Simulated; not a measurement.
Below: the magnon branches of Nickel, space group Fm-3m.

Method: PBEsol; plane-wave spin-polarised DFT, collinear, PAW, exchange couplings from one run's states; PAW set soft_1. Settings: cutoff 420 eV, 20×20×20 k-mesh, Fermi-Dirac occupations, smearing width 0.1 eV, search for lower states off, 20×20×20 mesh for the sums, bands up to c18, strain 0.01, strain kind isotropic, PAW set soft 1, starting moments 0.7 μB. The run is spin-polarised, with a total moment of 0.64 μB a cell. Functional: PBEsol. The state is ferromagnetic and need not be the lowest. Couplings at constrained moments. Moments collapse or turn in other orders of this system. The cell is a database entry; whether it is the phase that this substance takes at low temperature was not checked, so the results belong to this structure alone. The program's own search for lower states was off in the run that this rests on.

Adiabatic magnons with no anisotropy gap and no damping. Magnon branches along the path, in meV:

| point | branch 1 |
| --- | --- |
| Γ | 0.0 |
| 0.45 of the way | 324.3 |
| X | 674.7 |
| 0.55 of the way | 653.8 |
| U | 604.7 |
| 0.55 of the way | 549.0 |
| K | 604.7 |
| 0.45 of the way | 372.1 |
| Γ | 0.0 |
| 0.45 of the way | 232.8 |
| L | 423.5 |
| 0.55 of the way | 522.9 |
| W | 544.3 |

The magnon branches as a text plot (rows in meV):

```
  660.6 |           ****
  632.5 |         **    *
  604.4 |                **    ****
  576.3 |        *         ** *    *
  548.2 |                    *                               ****
  520.1 |       *                   *
  492.0 |                                                   *
  463.9 |                                                  *
  435.7 |      *                     *                  ***
  407.6 |                                             **
  379.5 |                             *              *
  351.4 |                                           *
  323.3 |     *
  295.2 |                              **          *
  267.1 |
  239.0 |    *                                    *
  210.8 |                                *
  182.7 |
  154.6 |                                 *      *
  126.5 |   *
   98.4 |                                       *
   70.3 |  *                               *
   42.2 |                                      *
   14.1 |**                                 ***
         Γ           X   U      K            Γ          L       W
```

Q: What does this show?

The highest branch reaches 675 meV on this path, at X. No branch goes negative on this path. Without anisotropy a common turn of all spins costs nothing, so the lowest branch starts at zero at Γ. It rises as q², as in a ferromagnet.

Cost of the run (SCF, exchange couplings and bands, PBEsol, spin-polarised, Ni, 1 atom, k-mesh 20×20×20, cutoff 420 eV): 2.3 min of wall time on 4 threads of AMD EPYC 9R14 (Zen 4), shared host.

[Logs and program files are shortened in this print: banners, set-up blocks, solver, clock and traceback lines can be left out without a mark of their own.]

[Logs are printed without paths, hosts, clocks, repeated set-up lines and the standing remarks that a program may print on its own settings, such as how far it seeks lower states.]

[Hosts, paths, dates, database ids (printed as entryN), source tags and the programs' standing remarks are cut or masked in the printed files.]

[Where a cell is said to come from a database of computed structures, the database is the Materials Project.]
